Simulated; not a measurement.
**Collinear magnetic orders of Eu in Fm-3m, not its usual structure**

Does Eu in Fm-3m, not its usual structure prefer parallel or opposed moments?

Program: an electronic-structure code. Level of theory: PBEsol with U = 6 eV on Eu f; plane-wave spin-polarised DFT, collinear, default PAW files, self-consistent single point. Results are calculated unless marked as measured.

This is not the structure that Eu takes at ambient pressure and room temperature (bcc); it is a model or a phase of other conditions.

## 1. Starting point

Symmetry: Fm-3m, No. 225, cubic system. Conventional cell: a = 5.579 Å, b = 5.579 Å, c = 5.579 Å, α = 90.00°, β = 90.00°, γ = 90.00°. Nearest to Eu lie 12 Eu at 3.94 Å.

## 2. Order 1, typed as ferro +

The density is converged from the given moments; the state reached depends on that start.

All moments start parallel, the simplest order.

input.yaml

```yaml
crystal:
  lattice:
    - [0.0, 2.7893026914, 2.7893026914]
    - [2.7893026914, 0.0, 2.7893026914]
    - [2.7893026914, 2.7893026914, 0.0]
  atoms:
    - { symbol: Eu, position: [0.0, 0.0, 0.0], spin: 7.0 }
magnetization:
  spin_polarized: true
kpoints:
  mp_grid: { grid: [10, 10, 10] }
hamiltonian:
  xc: pbesol
  hubbard: { sites: [{ species: Eu, l: f, u_eff: 6.0 }] }
scf:
  occupations: { method: fermi_dirac, width: 0.05 }
checkpoint:
  write: ground.run
  compress: false
  write_wavefunctions: false
  write_every: 100000
output:
  write_density: true
  write_potential: true
  elf: true
  volumetric_format: npy
```

Launch:

```
$ dft run input.yaml --threads 2 --pin off --max-ram 5120MiB --backend cpu --events-out ev --progress --plain --runs-dir out
```

Numbers of over 12 decimals in the logs are rounded to 6 here.

The program printed:

```text
Eu: projections on atomic orbitals take those of the free atom [Kr 4d10] 4f7 5s2 5p6 5d0 6s2, of charge +0.00 (hamiltonian.pseudopotentials.projection_atoms); the dataset's partial waves leave at most 1.0e-3 of an orbital's norm unspanned inside its sphere
Engine: dft, aarch64-unknown-linux-gnu
Pseudopotentials: kind: paw
Pseudopotential: Eu, paw, valence charge 17, recommended cutoff 420 eV (normal), Eu.paw
Functional definition: PBEsol
  exchange = pbesol_x
  correlation = pbesol_c
Crystal: 1 atoms, lattice volume = 43.403 Å³
Basis set: ecut = 420 eV, 869 PW (Γ)
Bands: 18, of which v1, the nominal top of the filled ones, is band 9 counted from 1 (8 counted from 0)
Symmetry: 48 space group operations
Space group: Fm-3m (ITA 225), of the structure as read, at distance tolerance 3.5e-5 Å
Magnetic group: BNS 225.116 (UNI 1618), of the structure as read, at distance tolerance 3.5e-5 Å
k-points: 47 of 1000
Non-local potential: Eu, projectors of the file, l = 0: 3, l = 1: 2, l = 2: 2, l = 3: 3
PAW form: soft (Blöchl's): semilocal exchange-correlation on the pseudo side does not see the compensation charge
PAW frozen core: Eu, regenerated for the run's functional, and the local potential with it (the file was generated under x = pbe(κ = 0.804, μ = 0.219515), c = pbe(β = 0.066725))
PAW one-centre angular grid: Eu, 590 points (default); XC on 64 Gauss nodes
Initial density: superposition of atomic densities (chi_scale 0.1, normalization cell)
Initial wavefunctions: pseudopotential atomic-orbital guess
Functional: x = pbesol(κ = 0.804, μ = 0.123457), c = pbesol(β = 0.046)
SCF iter   1: F=—  HF=-8662.645859 eV  |F-HF|=—  |Δ(HF+E_count)|=         —  Δρ=6.24e-2 (↑6.24e-2 ↓3.33e-2)  dr2=1.58e0  dr2_m=5.32e-1  M=7.273 μB ∫|m|=7.273 μB  β_m=0.30  ethr=3.10e-3  ⟨swp⟩=5.3  Hψ=7600  notcnv=0  defer=7
preconditioner: auto → Kerker (q_TF=auto, 2.334 Å⁻¹)  [metal: Δε(μ)=0.056 eV  Ē_g=15.141 eV  σ=0.050 eV  W_gap=0.27  n_scr=14 (ndim 8)  ℏωp=21.8 eV  f_vac=0.000  D(μ)=1.60/eV (n_scr^D=14)]
spin=Collinear: Kerker preconditioning applied to the charge; magnetization (m = ρ↑ − ρ↓) channel mixes plain (no charge-response kernel on spin).
SCF iter   2: F=—  HF=-8662.980755 eV  |F-HF|=—  |Δ(HF+E_count)|=   3.35e-1  Δρ=3.67e-2 (↑3.67e-2 ↓2.24e-2)  dr2=5.45e-1  dr2_m=2.19e-1  M=7.340 μB ∫|m|=7.340 μB  β_m=0.45  ethr=3.10e-3  ⟨swp⟩=3.4  Hψ=4101  notcnv=0
SCF iter   3: F=—  HF=-8663.969048 eV  |F-HF|=—  |Δ(HF+E_count)|=   9.88e-1  Δρ=1.83e-2 (↑1.83e-2 ↓8.14e-3)  dr2=1.90e-1  dr2_m=3.70e-2  M=7.443 μB ∫|m|=7.443 μB  β_m=0.63  ethr=3.10e-3  ⟨swp⟩=3.1  Hψ=3704  notcnv=0
SCF iter   4: F=—  HF=-8664.193815 eV  |F-HF|=—  |Δ(HF+E_count)|=   2.25e-1  Δρ=3.73e-3 (↑3.73e-3 ↓3.25e-3)  dr2=1.15e-2  dr2_m=2.20e-3  M=7.506 μB ∫|m|=7.506 μB  β_m=0.69  ethr=1.12e-3  ⟨swp⟩=3.0  Hψ=4143  notcnv=0
SCF iter   5: F=—  HF=-8664.204531 eV  |F-HF|=—  |Δ(HF+E_count)|=   1.07e-2  Δρ=1.27e-3 (↑1.19e-3 ↓1.27e-3)  dr2=3.29e-3  dr2_m=6.69e-5  M=7.497 μB ∫|m|=7.497 μB  β_m=0.84  ethr=6.76e-5  ⟨swp⟩=2.4  Hψ=3309  notcnv=0
SCF iter   6: F=—  HF=-8664.205526 eV  |F-HF|=—  |Δ(HF+E_count)|=   9.95e-4  Δρ=7.84e-4 (↑7.84e-4 ↓2.21e-4)  dr2=2.20e-4  dr2_m=5.39e-5  M=7.504 μB ∫|m|=7.504 μB  β_m=0.92  ethr=1.93e-5  ⟨swp⟩=3.1  Hψ=2863  notcnv=0
SCF iter   7: F=—  HF=-8664.205588 eV  |F-HF|=—  |Δ(HF+E_count)|=   6.21e-5  Δρ=5.13e-5 (↑5.13e-5 ↓5.03e-5)  dr2=2.32e-6  dr2_m=5.17e-7  M=7.507 μB ∫|m|=7.507 μB  β_m=0.96  ethr=1.29e-6  ⟨swp⟩=2.0  Hψ=2971  notcnv=0
Initial density: handed on by an earlier stage of this run
iter 1 solved again at ethr=1.43e-8 eV; its pass at ethr=5.88e-6 eV (dr2=2.43e-6 eV) is discarded
SCF iter   1: F=—  HF=-8664.205592 eV  |F-HF|=—  |Δ(HF+E_count)|=         —  Δρ=9.37e-5 (↑9.37e-5 ↓4.93e-5)  dr2=3.60e-6  dr2_m=1.24e-6  M=7.507 μB ∫|m|=7.507 μB  ethr=1.43e-8  ⟨swp⟩=2.6  Hψ=13792  notcnv=0
iteration 1: the SCF starts in the orbital order of the open f shells that the search before it chose, by its bands or by converging an SCF in each of two, with that order's moments; no other order was found more than 0.2 meV higher (one found slightly lower counts as degenerate)
preconditioner: auto → Kerker (q_TF=auto, 2.334 Å⁻¹)  [metal: Δε(μ)=0.044 eV  Ē_g=14.425 eV  σ=0.050 eV  W_gap=0.21  n_scr=14 (ndim 8)  ℏωp=21.8 eV  f_vac=0.000  D(μ)=1.09/eV (n_scr^D=8)]
spin=Collinear: Kerker preconditioning applied to the charge; magnetization (m = ρ↑ − ρ↓) channel mixes plain (no charge-response kernel on spin).
SCF iter   2: F=—  HF=-8664.205600 eV  |F-HF|=—  |Δ(HF+E_count)|=   8.32e-6  Δρ=1.04e-4 (↑1.04e-4 ↓2.79e-5)  dr2=5.54e-6  dr2_m=7.95e-7  M=7.509 μB ∫|m|=7.509 μB  β_m=0.30  ethr=1.43e-8  ⟨swp⟩=2.0  Hψ=2507  notcnv=0
SCF iter   3: F=—  HF=-8664.205598 eV  |F-HF|=—  |Δ(HF+E_count)|=   2.37e-6  Δρ=2.53e-5 (↑2.53e-5 ↓1.89e-5)  dr2=5.65e-7  dr2_m=6.74e-8  M=7.509 μB ∫|m|=7.509 μB  β_m=0.34  ethr=1.43e-8  ⟨swp⟩=2.4  Hψ=2348  notcnv=0
SCF iter   4: F=-8664.205598 eV  HF=-8664.205598 eV  |F-HF|=1.77e-7  |Δ(HF+E_count)|=   6.12e-8  Δρ=1.29e-5 (↑1.03e-5 ↓1.29e-5)  dr2=4.47e-8  dr2_m=4.70e-8  M=7.509 μB ∫|m|=7.509 μB  ethr=5.88e-10  ⟨swp⟩=1.9  Hψ=5079  notcnv=0
SCF 1 converged in 4 iterations: F = -8664.205598 eV  dr2 = 4.47e-8
  greatest PAW one-centre occupation: 1.002 electrons in one spin orbital (limit 2), on the Eu atom at site 0 (counted from 0), in its partial waves of l = 0
SCF converged after 11 iterations (7 of them in the search for the orbital order of the open f shells)
Magnetization: 7.5089 μB (12.2544 up, 4.7456 down)
Absolute magnetization: 7.5089 μB (∫|ρ↑−ρ↓|, with the PAW one-centre terms)
Spin contamination: 0.0042 ħ² per cell (⟨S²⟩ above its minimum at these occupations)
Per-site moments (μB) at R_I (Å): [(7.242174, 1.627176)]
Free energy (F): -8664.205598 eV
Harris-Foulkes:  -8664.205598 eV  (|F-HF|=1.77e-7)
Internal energy: -8664.196191 eV  (E = F + TS)
E sigma→0 (E₀):  -8664.200894 eV
Entropy (-TS):   -0.009407 eV (-9.407 meV/atom)
Fermi energy:    8.614579 eV
--- Per-component energies (eV) ---
  E_band       = -64.956923
  E_kinetic    = 348.252666
  E_local      = -2197.429900  (includes V_loc(G=0)·N_el)
  E_nonlocal   = 484.845846
  E_hartree    = 875.098551
  E_xc         = -173.315219
  E_vxc        = -198.977199  (∫ρ·V_xc dr)
  E_hubbard    = 0.076411  (on-site DFT+U / exact-exchange correction)
  E_vhub       = -20.778100  (the Hubbard potential's part of the band-sum identity)
  E_paw        = -6292.216205  (= ΣΔE_a)
  E_vpaw       = -231.057929  (= ΣTr[D̂ρ^β])
  E_aug_tail   = -0.000000  (compensation charges beyond the density's cutoff)
  E_ewald      = -1710.095172
  E_core_change = 0.586831  (= ΣΔE_core)
  E_smearing   = -0.009407  (= −TS)
  E_closure    = 0.000000  (closes the sum)
  Σ components = -8664.205598   (vs F -8664.205598, Δ=0.00e0)
--- Band table (eV; the first three rows and the last of 94) ---
  k-point 0 ↑: bands = [... 5 lower, 5.8523, 5.9700, 5.9700, 5.9700, 6.1279, 6.1279, 6.1279, 10.5456, ... 5 higher]
  k-point 1 ↑: bands = [... 5 lower, 5.8647, 5.9634, 5.9803, 5.9803, 6.1101, 6.1101, 6.1284, 10.3182, ... 5 higher]
  k-point 2 ↑: bands = [... 5 lower, 5.8922, 5.9532, 6.0051, 6.0051, 6.0702, 6.0702, 6.1298, 9.8284, ... 5 higher]
  k-point 46 ↓: bands = [... 5 lower, 9.7471, 10.4266, 12.1699, 15.7190, 15.8629, 15.9645, 16.1977, 16.7636, ... 5 higher]
Occupation matrices written to <dir>
```

Run time: 5.1 s. Hardware: 2 threads of Arm Neoverse V2, shared host; peak memory 0.38 GiB; 9.2 s of CPU time.

Site moment by atom:

```csv
atom,site moment (μB)
Eu1,7.24
```

The run ends ferromagnetic, with moments up to 7.24 μB.

Spin density in the ac plane of the conventional cell at fractional y = 0.000, with atoms of Eu within 0.2 Å of it.

Values in e/Å³, 14 rows by 15 columns, each cell a mean:
```
 9  3  0  0  0  0  0  0  0  0  0  0  0  1  7
 1  1  0  0  0  0  0  0  0  0  0  0  0  0  1
 0  0  0  0  0  0  0  0  0  0  0  0  0  0  0
 0  0  0  0  0  0  0  0  0  0  0  0  0  0  0
 0  0  0  0  0  0  0  0  0  0  0  0  0  0  0
 0  0  0  0  0  0  1  4  2  0  0  0  0  0  0
 0  0  0  0  0  0  5 13  9  1  0  0  0  0  0
 0  0  0  0  0  0  3  9  6  1  0  0  0  0  0
 0  0  0  0  0  0  1  1  1  0  0  0  0  0  0
 0  0  0  0  0  0  0  0  0  0  0  0  0  0  0
 0  0  0  0  0  0  0  0  0  0  0  0  0  0  0
 0  0  0  0  0  0  0  0  0  0  0  0  0  0  0
 4  1  0  0  0  0  0  0  0  0  0  0  0  1  3
13  4  0  0  0  0  0  0  0  0  0  0  0  2  9
```
Columns run along a (5.6 Å), rows up along c (5.6 Å), edges of the conventional cell, whose origin can differ from the input's. Atoms in or near the plane, at fractional coordinates: Eu at (0.00, 0.00), Eu at (0.50, 0.50).

Valence density in the ac plane of the conventional cell at fractional y = 0.000, with atoms of Eu within 0.2 Å of it. It is the smooth field of the valence electrons, not physical close to the nuclei.

Ten steps, logarithmic in the rise over the least value, from '_' (0 e/Å³) to '@' (13 e/Å³), each cell a mean:
```
@@##++::______________..--**@@
##++--..________________::==**
--::..____________________::--
____________......____________
__________::==++==--..________
________..==**%%##++::________
________::++%%@@@@##--..______
________::++%%@@%%**--________
________..--++##**==::________
__________..::----::__________
....________________________..
==--::__________________..--==
%%**==..________________--++##
@@%%++::______________..==##@@
```
Columns run along a (5.6 Å), rows up along c (5.6 Å), edges of the conventional cell, whose origin can differ from the input's. Atoms in or near the plane, at fractional coordinates: Eu at (0.00, 0.00), Eu at (0.50, 0.50).

ELF in the ac plane of the conventional cell at fractional y = 0.000, with atoms of Eu within 0.2 Å of it. It is the smooth field of the valence electrons, not physical close to the nuclei.

Values, 14 rows by 15 columns, each cell a mean:
```
0.40 0.72 0.65 0.26 0.13 0.30 0.49 0.54 0.52 0.40 0.18 0.15 0.49 0.74 0.52
0.75 0.70 0.45 0.15 0.15 0.31 0.39 0.39 0.39 0.35 0.21 0.12 0.30 0.61 0.73
0.45 0.33 0.16 0.11 0.18 0.20 0.17 0.15 0.16 0.19 0.19 0.13 0.13 0.26 0.42
0.13 0.12 0.13 0.16 0.14 0.11 0.16 0.21 0.19 0.13 0.12 0.15 0.15 0.12 0.13
0.24 0.26 0.26 0.16 0.12 0.27 0.52 0.63 0.58 0.39 0.17 0.13 0.22 0.26 0.25
0.48 0.45 0.30 0.13 0.21 0.58 0.75 0.68 0.71 0.69 0.37 0.12 0.21 0.39 0.47
0.56 0.49 0.29 0.12 0.31 0.69 0.64 0.19 0.41 0.74 0.51 0.15 0.19 0.41 0.54
0.54 0.48 0.29 0.12 0.29 0.66 0.69 0.38 0.57 0.74 0.47 0.13 0.19 0.41 0.53
0.39 0.38 0.29 0.14 0.17 0.47 0.70 0.74 0.74 0.60 0.27 0.11 0.22 0.36 0.40
0.16 0.17 0.20 0.17 0.12 0.18 0.35 0.45 0.41 0.24 0.12 0.14 0.20 0.19 0.16
0.21 0.16 0.12 0.14 0.16 0.13 0.12 0.13 0.12 0.12 0.15 0.15 0.12 0.13 0.19
0.62 0.51 0.27 0.12 0.17 0.25 0.26 0.24 0.25 0.27 0.22 0.12 0.17 0.40 0.59
0.67 0.74 0.56 0.20 0.14 0.31 0.45 0.48 0.47 0.39 0.20 0.12 0.39 0.71 0.73
0.20 0.65 0.68 0.29 0.12 0.30 0.50 0.56 0.54 0.40 0.18 0.16 0.53 0.75 0.39
```
Columns run along a (5.6 Å), rows up along c (5.6 Å), edges of the conventional cell, whose origin can differ from the input's. Atoms in or near the plane, at fractional coordinates: Eu at (0.00, 0.00), Eu at (0.50, 0.50).

## 3. Start 2: antiferro q=(0,0,1/2) +−

Wavevectors q are in fractions of the reciprocal vectors of the first cell as typed.

Opposed moments come next; the k mesh has the same density, so that energies compare.

This order needs a doubled cell of 2 atoms.

input.yaml, the sections that differ from step 2:

```yaml
crystal:
  lattice:
    - [0.0, 2.7893026914, 2.7893026914]
    - [2.7893026914, 0.0, 2.7893026914]
    - [5.5786053828, 5.5786053828, 0.0]
  atoms:
    - { symbol: Eu, position: [0.0, 0.0, 0.0], spin: 7.0 }
    - { symbol: Eu, position: [0.0, 0.0, 0.5], spin: -7.0 }
kpoints:
  mp_grid: { grid: [10, 10, 5] }
# magnetization, hamiltonian, scf, checkpoint: as in step 2
# output: removed
```

The program printed:

```text
[...]
band count auto-derived: 30 (N_el = 34.0; filled up to band 17; 29 by the electrons, moments and atoms)
[...]
Crystal: 2 atoms, lattice volume = 86.805 Å³
Basis set: ecut = 420 eV, 1731 PW (Γ)
Bands: 31, of which v1, the nominal top of the filled ones, is band 17 counted from 1 (16 counted from 0)
Symmetry: 12 space group operations
[...]
k-points: 58 of 500
[...]
Starting magnetic order: antiferromagnet; a translation exchanges its spin sublattices: spin-degenerate at every k-point
[...]
SCF iter   1: F=—  HF=-17325.181410 eV  |F-HF|=—  |Δ(HF+E_count)|=         —  Δρ=5.09e-2 (↑5.09e-2 ↓5.09e-2)  dr2=3.32e0  dr2_m=1.09e0  M=0.000 μB ∫|m|=14.151 μB  β_m=0.30  ethr=3.10e-3  ⟨swp⟩=4.9  Hψ=13493  notcnv=0  defer=49
[...]
SCF iter   7: F=-17328.369349 eV  HF=-17328.369349 eV  |F-HF|=1.38e-8  |Δ(HF+E_count)|=   1.59e-7  Δρ=3.08e-6 (↑2.27e-6 ↓3.08e-6)  dr2=8.51e-9  dr2_m=4.27e-9  M=-0.000 μB ∫|m|=14.632 μB  ethr=1.27e-10  ⟨swp⟩=4.3  Hψ=11301  notcnv=0
SCF 1 converged in 7 iterations: F = -17328.369349 eV  dr2 = 8.51e-9
[...]
SCF converged after 14 iterations (7 of them in the search for the orbital order of the open f shells)
Magnetization: -0.0000 μB (17.0000 up, 17.0000 down)
Absolute magnetization: 14.6321 μB (∫|ρ↑−ρ↓|, with the PAW one-centre terms)
[...]
Per-site moments (μB) at R_I (Å): [(7.131445, 1.627176), (-7.131454, 1.627176)]
Free energy (F): -17328.369349 eV
[...]
Internal energy: -17328.352149 eV  (E = F + TS)
E sigma→0 (E₀):  -17328.360749 eV
Entropy (-TS):   -0.017200 eV (-8.600 meV/atom)
Fermi energy:    8.679564 eV
[...]
--- Band table (eV; the first three rows and the last of 116) ---
  k-point 0 ↑: bands = [... 13 lower, 6.0714, 6.0714, 6.1364, 7.3748, 9.6650, 10.5703, 10.5703, 11.0828, ... 10 higher]
  k-point 1 ↑: bands = [... 13 lower, 6.0702, 6.0702, 6.1364, 7.1201, 9.6222, 10.6322, 10.6322, 10.8419, ... 10 higher]
  k-point 2 ↑: bands = [... 13 lower, 6.0682, 6.0682, 6.1364, 6.4663, 9.7252, 10.3814, 10.7447, 10.7447, ... 10 higher]
  k-point 57 ↓: bands = [... 13 lower, 6.0724, 6.1070, 8.2871, 8.6339, 9.1903, 9.2505, 9.3356, 10.0756, ... 10 higher]
Occupation matrices written to <dir>
```

Elapsed: 20 s, on 2 threads; peak memory 0.58 GiB; 39 s of CPU time.

Site moment by atom:

```csv
atom,site moment (μB)
Eu1,7.13
Eu2,-7.13
```

The run ends antiferromagnetic, with moments up to 7.13 μB, 20.9 meV an atom above the first run in free energy.

## 4. Run 3 (antiferro q=(0,1/2,1/2) +−)

The density is converged from the given moments; the state reached depends on that start.

The cell is doubled to 2 atoms to hold this order.

This run holds the same structure in another cell (b 3.945 → 7.889 Å, c 7.889 → 6.832 Å, α 60.0 → 30.0°, β 60.0 → 54.7°).

input.yaml, the sections that differ from step 3:

```yaml
crystal:
  lattice:
    - [0.0, 2.7893026914, 2.7893026914]
    - [5.5786053828, 0.0, 5.5786053828]
    - [5.5786053828, 2.7893026914, 2.7893026914]
  atoms:
    - { symbol: Eu, position: [0.0, 0.0, 0.0], spin: 7.0 }
    - { symbol: Eu, position: [0.0, 0.5, 0.0], spin: -7.0 }
kpoints:
  mp_grid: { grid: [10, 5, 10] }
# magnetization, hamiltonian, scf, checkpoint: as in step 3
```

The program printed:

```text
[...]
Crystal: 2 atoms, lattice volume = 86.805 Å³
Basis set: ecut = 420 eV, 1715 PW (Γ)
Bands: 31, of which v1, the nominal top of the filled ones, is band 17 counted from 1 (16 counted from 0)
Symmetry: 16 space group operations
[...]
k-points: 63 of 500
[...]
k-point 0 ↑: bands = [... 13 lower, 6.0764, 6.0813, 6.0813, 7.6382, 8.5387, 10.9405, 11.0074, 11.0074, ... 10 higher]
  k-point 1 ↑: bands = [... 13 lower, 6.0687, 6.0729, 6.0819, 7.7524, 8.6522, 10.5891, 10.8323, 11.1062, ... 10 higher]
  k-point 2 ↑: bands = [... 13 lower, 6.0646, 6.0695, 6.0864, 7.9843, 8.8852, 10.0099, 10.3757, 11.2465, ... 10 higher]
  k-point 62 ↓: bands = [... 13 lower, 6.0756, 6.1234, 8.2733, 8.6593, 9.1817, 9.1817, 9.8983, 9.8983, ... 10 higher]
Occupation matrices written to <dir>
[key lines of the parts left out:]
SCF converged after 11 iterations (7 of them in the search for the orbital order of the open f shells)
Magnetization: 0.0000 μB (17.0000 up, 17.0000 down)
Free energy (F): -17328.331739 eV
Fermi energy:    8.684881 eV
```

Wall time 18 s (2 threads); peak memory 0.61 GiB.

Site moment by atom:

```csv
atom,site moment (μB)
Eu1,7.06
Eu2,-7.06
```

The run ends antiferromagnetic, with moments up to 7.06 μB, 39.7 meV an atom above the first run in free energy.

## 5. Energies of the orders

Lowest of the starts tried; no proof of the ground state. Ranking, by row:

```csv
typed order,final state,order kept,energy over the lowest (meV an atom),energy (meV a magnetic atom),largest moment (μB),net moment (μB a cell),atoms
ferro +,ferromagnetic,yes,0,0,7.242,7.509,1
"antiferro q=(0,0,1/2) +-",antiferromagnetic,yes,20.92,20.92,7.131,0,2
"antiferro q=(0,1/2,1/2) +-",antiferromagnetic,yes,39.73,39.73,7.057,0,2
```

## 6. Do the couplings give these energies?

Couplings from a run on the lowest state (constrained moments), the nearest shells, then any above a tenth of the largest J:

```csv
pair,distance (Å),mean J (meV),range within the shell (meV)
Eu–Eu,3.94,4.27,0
Eu–Eu,5.58,-0.304,0
Eu–Eu,6.83,-0.478,0
Eu–Eu,7.89,-0.544,0
Eu–Eu,8.82,0.0900,0
Eu–Eu,9.66,-0.104,0
Eu–Eu,10.44,-0.105,0
```

With E = −Σ J e·e over ordered pairs, summed pair by pair out to 11.16 Å, the orders cost (meV a magnetic atom):

```csv
typed order,self-consistent,from the couplings
ferro +,0.0,0.0
"antiferro q=(0,0,1/2) +-",20.9,31.5
"antiferro q=(0,1/2,1/2) +-",39.7,49.1
```

## 7. Results

```
lowest state found                : ferromagnetic (typed ferro +)
largest site moment in that state : 7.24 μB
net moment a cell in that state   : 7.51 μB
next state                        : antiferromagnetic, 20.9 meV a magnetic atom higher
```

What this shows: Of the runs that finished, the ferromagnetic state from the start «ferro +» lies lowest, with moments up to 7.24 μB, 21 meV a magnetic atom below the next, an antiferromagnetic state. The moments on Eu change by no more than 3 % between the orders, so they keep their size. A coupling run on the lowest state with moments reads a negative rotation (-14 meV a cell at q = (0.00, 0.14, 0.14) of its cell, a point of a coarse mesh), so another order, collinear or not, may lie lower; for orders in the ranking the self-consistent energies outweigh this reading. The couplings rank the orders as the self-consistent runs do; the largest miss is 10.6 meV, on an order at 20.9 meV.

**Limits.** Only free energies at a smearing of 0.05 eV are compared; with states at the Fermi level the differences shift at zero width. Only 3 distinct collinear end states were compared; further patterns, canted and longer-period orders are not in the ranking. The cell is a computed entry of a database, at its computed volume; whether it is the phase that this substance takes at low temperature was not checked, so the results belong to this structure alone. The 4f shell is half filled, so it carries no orbital moment to first order.

[Logs and program files are shortened in this print: banners, set-up blocks, solver, clock and traceback lines can be left out without a mark of their own.]

[Logs are printed without paths, hosts, clocks, repeated set-up lines and the standing remarks that a program may print on its own settings, such as how far it seeks lower states.]

[Hosts, paths, dates, database ids (printed as entryN), source tags and the programs' standing remarks are cut or masked in the printed files.]

[Where a cell is said to come from a database of computed structures, the database is the Materials Project.]
